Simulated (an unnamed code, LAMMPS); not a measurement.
# Molecular dynamics of glassy 64SiO2-25B2O3-6MgO-6Na2O (mol %) (124 atoms)

Wanted: a short trajectory of glassy 64SiO2-25B2O3-6MgO-6Na2O (mol %) (124 atoms) with its pair distributions.

Calculated with the unnamed code; Kohn-Sham DFT, LDA, PAW (set soft_2), plane waves.

Report form: the programs' logs are mostly left out.

### Step 1. The starting structure

The cell holds 124 atoms: 23 Si, 18 B, 2 Mg, 4 Na and 77 O. Cell: a = 11.613 Å, b = 11.613 Å, c = 11.613 Å, α = 90.0°, β = 90.0°, γ = 90.0°. 124 atoms (23 Si, 18 B, 2 Mg, 4 Na, 77 O) placed at random at 2.19 g/cm³, melted at 3000 K for 20 ps at fixed volume with the Buckingham and Coulomb pair potential of Guillot and Sator (Geochim. Cosmochim. Acta 71, 1249 (2007)) with the boron terms of Wang et al. (J. Non-Cryst. Solids 498, 294 (2018)). Quenched from 3000 K to 300 K at 50 K/ps and fixed volume, held 10 ps at zero pressure, then minimised at fixed cell.

What the set-up can't give: The quench rate of 50 K/ps is many orders above laboratory rates, so the cell is likely richer in defects and strain than a real sample. The starting topology of bonds comes from the classical model. The Brillouin zone is sampled at Γ only, in a cell whose shortest periodic width is 12 Å.

### Step 2. The classical run that made the cell

A classical potential supplies the starting structure, since it reaches far longer times than DFT.

This step: classical MD, Buckingham and Coulomb pair potential of Guillot and Sator (Geochim. Cosmochim. Acta 71, 1249 (2007)) with the boron terms of Wang et al. (J. Non-Cryst. Solids 498, 294 (2018)) (LAMMPS 22 Jul 2025 - Update 4).

in.lmp reads:

```
# melt-quench of Si23B18Mg2Na4O77
units metal
atom_style charge
boundary p p p
region box block 0 11.8922 0 11.8922 0 11.8922
create_box 5 box
mass 1 28.0850   # Si
mass 2 10.8100   # B
mass 3 24.3050   # Mg
mass 4 22.9898   # Na
mass 5 15.9990   # O
create_atoms 1 random 23 679454 NULL overlap 1.5 maxtry 2000
create_atoms 2 random 18 679461 NULL overlap 1.5 maxtry 2000
create_atoms 3 random 2 679468 NULL overlap 1.5 maxtry 2000
create_atoms 4 random 4 679475 NULL overlap 1.5 maxtry 2000
create_atoms 5 random 77 679482 NULL overlap 1.5 maxtry 2000
pair_style buck/coul/long 9.0
pair_coeff * * 0.0 1.0 0.0
pair_coeff 1 5 50306.10 0.161 46.2978   # Si-O
pair_coeff 2 5 206941.81 0.124 35.0018   # B-O
pair_coeff 3 5 32652.64 0.178 27.281   # Mg-O
pair_coeff 4 5 120303.80 0.17 0   # Na-O
pair_coeff 5 5 9022.79 0.265 85.0921   # O-O
pair_coeff 2 2 484.40 0.35 0.0   # B-B
pair_coeff 1 2 337.70 0.29 0.0   # Si-B
set type 1 charge 1.89
set type 2 charge 1.4175
set type 3 charge 0.945
set type 4 charge 0.4725
set type 5 charge -0.945
kspace_style pppm 1.0e-4
neigh_modify delay 0 every 1 check yes
thermo_style custom step time temp pe press density
thermo_modify norm yes
# [... 20 lines left out ...]
thermo 3333
fix md all npt temp 300 300 0.1 iso 0 0 1
run 10000 post no
unfix md
thermo 100
min_style cg
minimize 0 1e-3 2000 20000
write_dump all custom glass.dump id type xs ys zs modify sort id
```

The run is started by

```bash
$ lmp -in in.lmp -log none -nocite
```

### Step 3. Single point at the start

The forces at the start show how far the geometry lies from a minimum of this functional.

input.yaml reads:

```yaml
crystal:
  lattice:
    - [11.6129, 0.0, 0.0]
    - [0.0, 11.6129, 0.0]
    - [0.0, 0.0, 11.6129]
  atoms:
    - { symbol: Si, position: [0.67782, 0.36678, 0.46222] }
    - { symbol: Si, position: [0.08769, 0.86064, 0.87359] }
    - { symbol: Si, position: [0.89076, 0.44594, 0.19982] }
    - { symbol: Si, position: [0.02744, 0.70557, 0.05053] }
    - { symbol: Si, position: [0.4297, 0.72272, 0.45819] }
    - { symbol: Si, position: [0.67289, 0.82693, 0.88445] }
    - { symbol: Si, position: [0.50294, 0.68718, 0.77274] }
    - { symbol: Si, position: [0.09998, 0.50282, 0.58146] }
    - { symbol: Si, position: [0.33912, 0.4392, 0.89955] }
    - { symbol: Si, position: [0.02767, 0.07481, 0.53178] }
    - { symbol: Si, position: [0.4038, 0.38998, 0.16526] }
    - { symbol: Si, position: [0.18154, 0.76842, 0.3467] }
    - { symbol: Si, position: [0.11558, 0.34118, 0.80259] }
    - { symbol: Si, position: [0.4155, 0.0908, 0.77042] }
    - { symbol: Si, position: [0.82013, 0.68131, 0.23271] }
    - { symbol: Si, position: [0.82678, 0.19949, 0.62497] }
    - { symbol: Si, position: [0.22974, 0.96825, 0.17822] }
    - { symbol: Si, position: [0.2437, 0.66015, 0.75867] }
    - { symbol: Si, position: [0.46708, 0.03496, 0.29624] }
    - { symbol: Si, position: [0.11789, 0.50068, 0.32604] }
    - { symbol: Si, position: [0.8499, 0.58168, 0.47693] }
    - { symbol: Si, position: [0.56526, 0.78812, 0.22401] }
    - { symbol: Si, position: [0.52282, 0.95272, 0.55163] }
    - { symbol: B, position: [0.76233, 0.9557, 0.60623] }
    - { symbol: B, position: [0.94234, 0.43918, 0.95208] }
    - { symbol: B, position: [0.86988, 0.96097, 0.85457] }
    - { symbol: B, position: [0.8826, 0.98005, 0.18648] }
    - { symbol: B, position: [0.5387, 0.31423, 0.82504] }
    - { symbol: B, position: [0.77618, 0.34799, 0.82197] }
    - { symbol: B, position: [0.48389, 0.76355, 0.99951] }
    - { symbol: B, position: [0.34692, 0.9406, 0.96514] }
    - { symbol: B, position: [0.52668, 0.53432, 0.58242] }
    [... 86 atom lines left out ...]
    - { symbol: O, position: [0.27993, 0.55667, 0.84893] }
    - { symbol: O, position: [0.91316, 0.91724, 0.28495] }
    - { symbol: O, position: [0.40678, 0.49321, 0.2578] }
    - { symbol: O, position: [0.49569, 0.72647, 0.11774] }
    - { symbol: O, position: [0.09772, 0.39681, 0.6747] }
    - { symbol: O, position: [0.12378, 0.24001, 0.27341] }
kpoints:
  mp_grid: { grid: [1, 1, 1] }
hamiltonian:
  xc: lda
scf:
  occupations: { method: fixed }
output:
  forces: true
```

The run is started by

```bash
$ dft run input.yaml --threads 4 --pin off --max-ram 8192MiB --backend cpu --events-out ev --progress --plain --runs-dir out
```

The job ended after 18 s (4 threads of Arm Neoverse V2, shared host; peak memory 1.9 GiB; 71 s of CPU time).

Numbers from this run:

```
free energy            : -69239.1826 eV
free energy per atom   : -558.3805 eV/atom
SCF cycles             : 11
r.m.s. force component : 0.7172 eV/Å
longest force          : 4.11 eV/Å
Fermi energy           : 3.82 eV
```

The r.m.s. force component of 0.72 eV/Å sets the starting point.

Length of the force by element:

```
element  coordination  atoms  mean length of the force (eV/Å)  spread  least   most
      B           all     18                             1.74   0.966  0.145   4.11
     Mg           all      2                             1.06   0.345  0.713   1.40
     Na           all      4                            0.485   0.330  0.173  0.985
      O           all     77                            0.820   0.621  0.127   3.55
     Si           all     23                             1.11   0.548  0.486   3.00
```

### Step 4. Dynamics at 300 K

A Langevin thermostat couples each atom to a heat bath, at the price of damped dynamics. The time step is 1.0 fs.

input.yaml: that of step 3 with these lines changed.

```diff
@@ -15 +15,8 @@
   forces: true
+md:
+  timestep: 1.0
+  n_steps: 180
+  ensemble: nvt_langevin
+  temperature: 300
+  initial_velocities: maxwell_boltzmann
+  seed: 3562
```

Wall time 38 min (4 threads); peak memory 2.1 GiB.

The program notes that it switched symmetry off.

The trajectory, sampled:

```
time (fs)  T (K)  potential (meV/atom)
      0.0    298                   0.0
     12.0    290                   2.4
     24.0    270                   5.4
     36.0    363                  -6.5
     48.0    404                  -8.9
     60.0    381                  -6.1
     72.0    398                  -9.2
     84.0    350                  -8.3
     96.0    345                  -8.5
    108.0    320                  -8.4
    120.0    356                 -12.0
    132.0    326                 -11.5
    144.0    366                 -14.7
    156.0    347                 -13.5
    168.0    341                 -14.2
    180.0    340                 -16.9
```

Mean square displacement from the first frame to the last: Si 0.067 Å², B 0.17 Å², Mg 0.11 Å², Na 0.71 Å², O 0.17 Å².

The mean square displacement by time lag:

```
time lag (fs)   B (Å²)  Mg (Å²)  Na (Å²)   O (Å²)  Si (Å²)
          1.0   9.6e-5   4.4e-5   6.7e-5   5.1e-5   2.6e-5
          4.0  0.00148   7.0e-4  0.00108   8.0e-4   4.0e-4
          8.0  0.00526  0.00272  0.00434  0.00302  0.00151
         15.0   0.0132  0.00893   0.0153  0.00914  0.00445
         19.0   0.0169   0.0137   0.0244   0.0133  0.00630
         23.0   0.0198   0.0191   0.0356   0.0178  0.00808
         26.0   0.0217   0.0234   0.0453   0.0213  0.00933
         30.0   0.0240   0.0294   0.0598   0.0261   0.0109
         38.0   0.0275   0.0422   0.0934   0.0362   0.0140
         41.0   0.0286   0.0471    0.107   0.0400   0.0152
         45.0   0.0304   0.0538    0.127   0.0451   0.0169
         49.0   0.0329   0.0606    0.147   0.0500   0.0185
         52.0   0.0352   0.0657    0.163   0.0537   0.0198
         60.0   0.0433   0.0792    0.207   0.0632   0.0232
         64.0   0.0476   0.0855    0.228   0.0679   0.0249
         67.0   0.0508   0.0900    0.244   0.0714   0.0261
         71.0   0.0550   0.0954    0.265   0.0762   0.0278
         75.0   0.0590    0.100    0.285   0.0808   0.0295
         82.0   0.0654    0.107    0.318   0.0888   0.0324
         86.0   0.0685    0.110    0.335   0.0933   0.0341
         90.0   0.0712    0.112    0.352   0.0976   0.0358
```

Over the second half of 180 fs the temperature averages 342 K with swings of 17 K r.m.s. From first frame to last Na has the largest mean square displacement, 0.71 Å² at the end; the farthest move is 1.40 Å. The count of bonds goes from 175 in the first frame to 174 in the last, by one set of cutoffs: 8 pairs passed out of them and 7 came within. The run spans 0.18 ps, too short for its means to be equilibrium values.

### Step 5. Distances and neighbours late in the run

The g(r) is a mean over the second half; what follows it is taken at the last frame.

Bonds before and after, by the cutoffs listed below:

```
pair  bonds before  bonds after  mean before (Å)  mean after (Å)  spread before (Å)  spread after (Å)
O-Si            92           92            1.637           1.630              0.014             0.038
 O-B            57           58            1.410           1.404              0.031             0.074
O-Na            14           15            2.570           2.384              0.133             0.181
O-Mg            12            9            2.141           2.038              0.165             0.131
```

Density 2.35 g/cm³, 12.63 Å³ an atom.

Mean of 14 frames. g(r), total and by pair (bins of 0.2 Å):

```
r (Å)  total   O-O   O-Si    O-B  O-Na  O-Mg  Si-Si
 1.20   0.06  0.00   0.00   0.32  0.00  0.00   0.00
 1.40   2.17  0.00   0.00  12.04  0.00  0.00   0.00
 1.60   2.92  0.00  11.86   0.99  0.00  0.00   0.00
 1.80   0.12  0.00   0.34   0.00  0.00  1.91   0.00
 2.00   0.09  0.00   0.00   0.01  0.42  3.43   0.00
 2.20   0.21  0.26   0.00   0.01  1.34  2.56   0.00
 2.40   1.04  2.31   0.00   0.03  2.15  1.12   0.00
 2.60   1.47  2.96   0.06   0.28  1.27  0.33   0.00
 2.80   1.08  1.64   0.08   0.41  0.98  0.67   0.92
 3.00   0.70  0.66   0.38   0.71  0.82  1.11   1.72
 3.20   0.94  0.65   0.69   1.13  0.84  1.04   4.09
 3.40   0.80  0.56   0.88   1.33  1.09  0.53   0.12
 3.60   0.96  0.53   1.22   1.69  1.21  1.28   0.23
 3.80   1.11  0.67   1.91   1.31  1.11  1.93   0.59
 4.00   1.10  0.82   1.74   1.02  0.81  1.55   0.90
 4.20   1.09  0.92   1.54   0.96  1.31  0.62   0.93
 4.40   0.95  1.01   0.87   0.76  0.83  0.92   0.93
 4.60   0.98  1.25   0.58   0.72  1.47  0.73   1.34
 4.80   1.00  1.35   0.63   0.76  1.10  1.16   1.17
 5.00   1.10  1.40   0.76   0.89  0.96  0.86   0.73
 5.20   1.05  1.18   0.79   1.08  0.85  0.61   0.98
 5.40   0.99  0.93   1.00   1.06  1.18  0.98   1.12
 5.60   1.00  0.84   1.03   1.27  0.93  0.89   1.44
```

Bonds by pair of elements; cutoffs follow the first minimum of g(r), held within bounds set by covalent radii, and pairs that aren't listed don't count as bonded:

```
pair A-B  cutoff (Å)  bonds  mean length (Å)  spread (Å)  shortest (Å)  B about A  A about B
    O-Si        2.08     92             1.63       0.038          1.52       1.20          4
     O-B        1.83     58             1.40       0.074          1.21      0.753       3.22
    O-Na        2.73     15             2.38       0.181          2.01      0.195       3.75
    O-Mg        2.58      9             2.04       0.131          1.89      0.117        4.5
```

How many atoms have how many bonded neighbours:

```
element  mean   2   3   4  5
      B  3.22   0  14   4  0
     Mg   4.5   0   0   1  1
     Na  3.75   0   1   3  0
      O  2.26  60  14   3  0
     Si     4   0   0  23  0
```

Bond angles (no mean is given where the spread exceeds 20°):

```
  angle  count  mean (°)  spread (°)
 O-Si-O    138       109         5.6
  O-B-O     66       116         6.5
 B-O-Si     34       137        12.9
Si-O-Si     28       147        15.4
 O-Na-O     21         -           -
```

Oxygen atoms by the number of network formers (Si, P, Ge, B, Al, As, Ga) bound to them:

```
network formers bound to O  O atoms  per cent
                         0        0         0
                         1        4       5.2
                         2       73      94.8
```

Network units: each former by its oxygen neighbours and how many of them bridge to another former:

```
former  O neighbours  bridging O  atoms
    Si             4           3      2
    Si             4           4     21
     B             3           2      1
     B             3           3     13
     B             4           3      1
     B             4           4      3
```

Bond length by coordination (bonds to H left out):

```
element  coordination  atoms  mean bond length (Å)
      B             3     14                  1.37
      B             4      4                  1.49
     Mg             4      1                  1.99
     Mg             5      1                  2.08
     Na             3      1                  2.29
     Na             4      3                  2.41
      O             2     60                  1.55
      O             3     14                   1.8
      O             4      3                  2.02
```

Rings of the network by King's shortest-path rule, up to 12 atoms, one path for each pair of neighbours; H, halogens, alkali and alkaline-earth atoms are left out, and the last column divides by all other atoms, bonded or not:

```
ring size (atoms)  rings  per network atom
                6      2             0.017
                8      2             0.017
               10      6             0.051
               12      7             0.059
```

Counting bonds as in the table, 78 % of B atoms have 3, 50 % of Mg atoms have 4 and as many 5, 75 % of Na atoms have 4 and 78 % of O atoms have 2 bonded neighbours. The O-Si-O angle averages 109° with a spread of 6°. 95 % of the oxygens bridge two formers (Si and B) and 5 % are non-bridging. The commonest Si unit has 4 oxygens, 4 of them shared with other formers (21 of 23 atoms). Rings of 12 atoms are the most common (41 % of those counted); sizes run from 6 to 12, where the search stops.

(Continued in part 2 of 2.)

[Logs are printed without paths, hosts, clocks, repeated set-up lines and the standing remarks that a program may print on its own settings, such as how far it seeks lower states.]

[Hosts, paths, dates, database ids (printed as entryN), source tags and the programs' standing remarks are cut or masked in the printed files.]
